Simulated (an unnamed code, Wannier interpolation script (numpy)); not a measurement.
**Strain and the Hall conductivities of MnSe**

How sensitive is the Hall response of MnSe to the lattice?

Main program and level: unnamed code; PBE with U = 4 eV on Mn, plane waves, spinors with spin–orbit coupling; Wannier interpolation.

This is a report of a sequence of runs, with most program output left out.

The database entry behind the starting cell differs from later determinations by our own check (about 0.4 % short), so it need not match the best structure at ambient conditions.

## (1) The structure

It takes space group Fm-3m (No. 225, cubic). Conventional cell: a = 5.440 Å, b = 5.440 Å, c = 5.440 Å, α = 90.00°, β = 90.00°, γ = 90.00°. Nearest to Mn lie 6 Se at 2.72 Å. Nearest to Se lie 6 Mn at 2.72 Å. Farther neighbours and most contacts between anions are not listed.

The cell is taken from the Crystallography Open Database. 

## (2) SCF on spinors, the unnamed code

Anomalous and spin Hall currents need spin–orbit coupling here, so the states are spinors from the start. The run fixes the density and the energy scale for the windows of the Wannier step. With the coupling on, the direction of the moments lowers the symmetry and decides which components may be finite. A path through the zone is solved too, as a test for the model.

Starting order: parallel moments, majority spin along (0.00, 0.00, 1.00).

input.yaml reads:

```yaml
crystal:
  lattice:
    - [0.0, 2.72, 2.72]
    - [2.72, 0.0, 2.72]
    - [2.72, 2.72, 0.0]
  atoms:
    - { symbol: Mn, position: [0.0, 0.0, 0.0], spin: 4.5, spin_axis: [0.0, 0.0, 1.0] }
    - { symbol: Se, position: [0.5, 0.5, 0.5] }
kpoints:
  mp_grid: { grid: [7, 7, 7] }
  band_path:
    path:
      - [0.0, 0.0, 0.0]
      - [0.5, 0.0, 0.5]
      - [0.625, 0.25, 0.625]
      - [0.375, 0.375, 0.75]
      - [0.0, 0.0, 0.0]
      - [0.5, 0.5, 0.5]
    npoints: 15
scf:
  occupations: { method: fermi_dirac, width: 0.05 }
  n_extra_bands: 9
  max_iter: 120
hamiltonian:
  xc: pbe
  pseudopotentials: { kind: nc_fr }
  hubbard: { sites: [{ species: Mn, l: d, u_eff: 4.0 }] }
magnetization:
  noncollinear: true
  spin_orbit: true
basis:
  ecutwfc: 1040.0
output:
  write_bands: true
  eigenvalues: true
checkpoint:
  write: ck
```

Started as:

```sh
$ dft run input.yaml --threads 2 --pin off --max-ram 5120MiB --backend cpu --events-out ev --progress --plain --runs-dir out
```

Wall time 61 s (2 threads of Arm Neoverse V1, shared host); peak memory 1.1 GiB.

This step gave:

```yaml
fermi_energy: 11.69 eV
gap_the_smaller_of_mesh_and_path: 0.193 eV
magnetization: 4.999 μB
```

The run ends ferromagnetic, in the typed pattern.

The cutoff lies under the one recommended for these potentials, to save time; total energies need not be converged at it.

## (3) Overlaps and projections

Hall sums need up to millions of k-points, far too many to solve directly. Wannier functions carry the Hamiltonian from a coarse mesh to any point. States in the frozen window are kept exactly on the mesh, and the wide outer window gives the s and p orbitals states to project on.

Trial orbitals: Mn 4s, Mn 3d, Se 4s and Se 4p (20 spinor functions). The windows are counted from 11.57 eV, midway between the highest filled and the lowest empty state of the run before: outer to 10.3 eV above it, frozen to 1.7 eV.

input.yaml, the sections that differ from step 2:

```yaml
kpoints:
  mp_grid: { grid: [7, 7, 7] }
checkpoint:
  read: ck
  post_process_only: true
output:
  wannier:
    kmesh: [5, 5, 5]
    projections:
      - { species: Mn, l: s, shell: 4 }
      - { species: Mn, l: d, shell: 3 }
      - { species: Se, l: s, shell: 4 }
      - { species: Se, l: p, shell: 4 }
    seedname: w
    disentanglement:
      window: [-2.94, 21.91]
      frozen_window: [-2.94, 13.31]
      conv_tol: 1.0e-07
      mix: 1.0
    minimise: true
    conv_tol: 1.0e-05
    max_iter: 1500
    write_tb: true
    ahc: { kmesh: [15, 15, 15], sigma_tolerance_s_per_cm: 50.0 }
# crystal, scf, hamiltonian, magnetization, basis: as in step 2
```

It took 7.1 min on 2 threads; peak memory 1.2 GiB.

Numbers from this step:

```yaml
gauge_invariant_spread: 23.49 Å²
total_spread: 26.93 Å²
line_searches_of_the_spread: 33
subspace_iterations: 22
mean_miss_of_frozen_states_between_mesh_points: 0.006984 eV
```

The run warns that some states missed the solver's threshold; the test on the path below shows whether that reached the model.

## (4) Interpolation on dense meshes

Now the model is summed over the zone. Several meshes show the convergence; the finer ones use the symmetry of the state to skip equivalent points.

A script picks the subspace from the projections, lowers the spread by a short descent, and takes spin and orbital operators from the orthonormalised projections. Pairs of states closer than 0.02 eV are damped in the spin and orbital sums (the key broadening serves the optics alone). Meshes are rounded to multiples of the Wannier mesh, and the results are averaged over the point group, which imposes its zeros and equalities. The tops of the windows are set anew from the energies on the Wannier mesh. Vectors are given as (σ_yz, σ_zx, σ_xy). The axis is that of the majority spin, which the programs print as a positive magnetization (up less down electrons); the magnetic moment of electrons points against their spin, so papers that count along it give the other sign.

berry.in reads:

```
seed = w
model = projections
fermi_energy = 11.57286
temperature = 100
threads = 2
moments = 0.000 -0.000 4.280  -0.000 -0.000 0.125
meshes = 25 25 25  55 55 55  80 80 80
reduce_mesh = true
outer_window = -2.94 21.85
frozen_window = -2.94 13.56
subspace_iterations = 15
spread_steps = 150
start = atomic
broadening = 0.1
plane = -0.5 -0.5 -0.0  1 0 0  0 1 0
plane_points = 61
tight_binding_limit = true
bands_file = bands.tsv
path = 0 0 0  0.5 0 0.5  0.625 0.25 0.625  0.375 0.375 0.75  0 0 0  0.5 0.5 0.5
check_window = 1.6
```

Started as:

```sh
$ python berry.py berry.in
```

Wall time 42 s (2 threads); peak memory 0.23 GiB; 77 s of CPU time.

The model misses the run's bands near the Fermi energy by more than 50 meV r.m.s. or 400 meV, so its sums are not taken as properties.

Numbers from this step:

```
least singular value of the projections            : 0.4272
miss along the path near the Fermi energy, r.m.s.  : 0.1030 eV
miss along the path near the Fermi energy, largest : 0.3555 eV
```

## (5) The state with spin–orbit coupling, the unnamed code

The cell is changed (axial strain +0.020, counted from the unstrained cell), and the chain is run anew.

Starting order: parallel moments, majority spin along (0.00, 0.00, 1.00).

The cell differs from the one that the last finished run ended in (a 3.847 → 3.867 Å, b 3.847 → 3.867 Å, c 3.847 → 3.809 Å, α 60.0 → 60.5°, β 60.0 → 60.5°, γ 60.0 → 59.0°).

input.yaml, the sections that differ from step 3:

```yaml
crystal:
  lattice:
    - [0.0, 2.69320132, 2.7744]
    - [2.69320132, 0.0, 2.7744]
    - [2.69320132, 2.69320132, 0.0]
  atoms:
    - { symbol: Mn, position: [0.0, 0.0, 0.0], spin: 4.5, spin_axis: [0.0, 0.0, 1.0] }
    - { symbol: Se, position: [0.5, 0.5, 0.5] }
kpoints:
  mp_grid: { grid: [7, 7, 7] }
  band_path:
    path:
      - [0.0, 0.0, 0.0]
      - [0.0, 0.5, 0.5]
      - [0.25, 0.75, 0.5]
      - [0.0, 0.5, 0.0]
      - [0.0, 0.0, 0.0]
      - [0.5, 0.5, 0.0]
    npoints: 15
output:
  write_bands: true
  eigenvalues: true
checkpoint:
  write: ck
# scf, hamiltonian, magnetization, basis: as in step 3
```

Started as:

```sh
$ dft run input.yaml --threads 2 --pin off --max-ram 5120MiB --backend cpu --events-out ev --progress --plain --runs-dir out
```

Elapsed: 62 s, on 2 threads; peak memory 1.1 GiB.

This step gave:

```yaml
fermi_energy: 11.71 eV
gap_the_smaller_of_mesh_and_path: 0.092 eV
magnetization: 4.999 μB
```

The run ends ferromagnetic, in the typed pattern.

## (6) Wannier functions

The Wannier step is made anew for this run.

Trial orbitals: Mn 4s, Mn 3d, Se 4s and Se 4p (20 spinor functions). The windows are counted from 11.58 eV, midway between the highest filled and the lowest empty state of the run before: outer to 10.5 eV above it, frozen to 1.8 eV.

input.yaml, the sections that differ from step 5:

```yaml
kpoints:
  mp_grid: { grid: [7, 7, 7] }
checkpoint:
  read: ck
  post_process_only: true
output:
  wannier:
    kmesh: [5, 5, 5]
    projections:
      - { species: Mn, l: s, shell: 4 }
      - { species: Mn, l: d, shell: 3 }
      - { species: Se, l: s, shell: 4 }
      - { species: Se, l: p, shell: 4 }
    seedname: w
    disentanglement: { window: [-2.94, 22.05], frozen_window: [-2.94, 13.37] }
# crystal, scf, hamiltonian, magnetization, basis: as in step 5
```

Wall time 63 s (2 threads); peak memory 1.2 GiB.

The run warns that some states missed the solver's threshold; the test on the path below shows whether that reached the model.

The run wrote the overlaps, projections and energies for the next step.

## (7) Sums over the zone

The script again builds its own model from the overlaps and sums it.

berry.in reads:

```
seed = w
model = projections
fermi_energy = 11.57956
temperature = 100
threads = 2
moments = -0.000 -0.000 4.280  0.000 0.000 0.126
meshes = 25 25 25  55 55 55  80 80 80
reduce_mesh = true
outer_window = -2.94 21.29
frozen_window = -2.94 13.62
subspace_iterations = 15
spread_steps = 150
start = atomic
broadening = 0.2
plane = -0.5 -0.5 -0.0  1 0 0  0 1 0
plane_points = 61
tight_binding_limit = true
bands_file = bands.tsv
path = 0 0 0  0 0.5 0.5  0.25 0.75 0.5  0 0.5 0  0 0 0  0.5 0.5 0
check_window = 1.55
```

Started as:

```sh
$ python berry.py berry.in
```

Wall time 41 s (2 threads); peak memory 0.26 GiB; 76 s of CPU time.

The model misses the run's bands near the Fermi energy by more than 50 meV r.m.s. or 400 meV, so its sums are not taken as properties.

Read from the output:

```
least singular value of the projections            : 0.4250
miss along the path near the Fermi energy, r.m.s.  : 0.06305 eV
miss along the path near the Fermi energy, largest : 0.3415 eV
```

## (8) What came out

```
comparison : none obtained
```

Fewer than two runs gave values that stand (unstrained: the model missed its limits, axial strain +0.020: the model missed its limits, volume strain -0.060: the model missed its limits, axial strain +0.080: the model missed its limits and axial strain +0.040: the model missed its limits), so the series gives no comparison.

[Logs and program files are shortened in this print: banners, set-up blocks, solver, clock and traceback lines can be left out without a mark of their own.]

[Logs are printed without paths, hosts, clocks, repeated set-up lines and the standing remarks that a program may print on its own settings, such as how far it seeks lower states.]

[Hosts, paths, dates, database ids (printed as entryN), source tags and the programs' standing remarks are cut or masked in the printed files.]

[Where a cell is said to come from a database of computed structures, the database is the Materials Project.]

[Lattice constants of own cells that a recipe calls measured were typed without a cited source.]
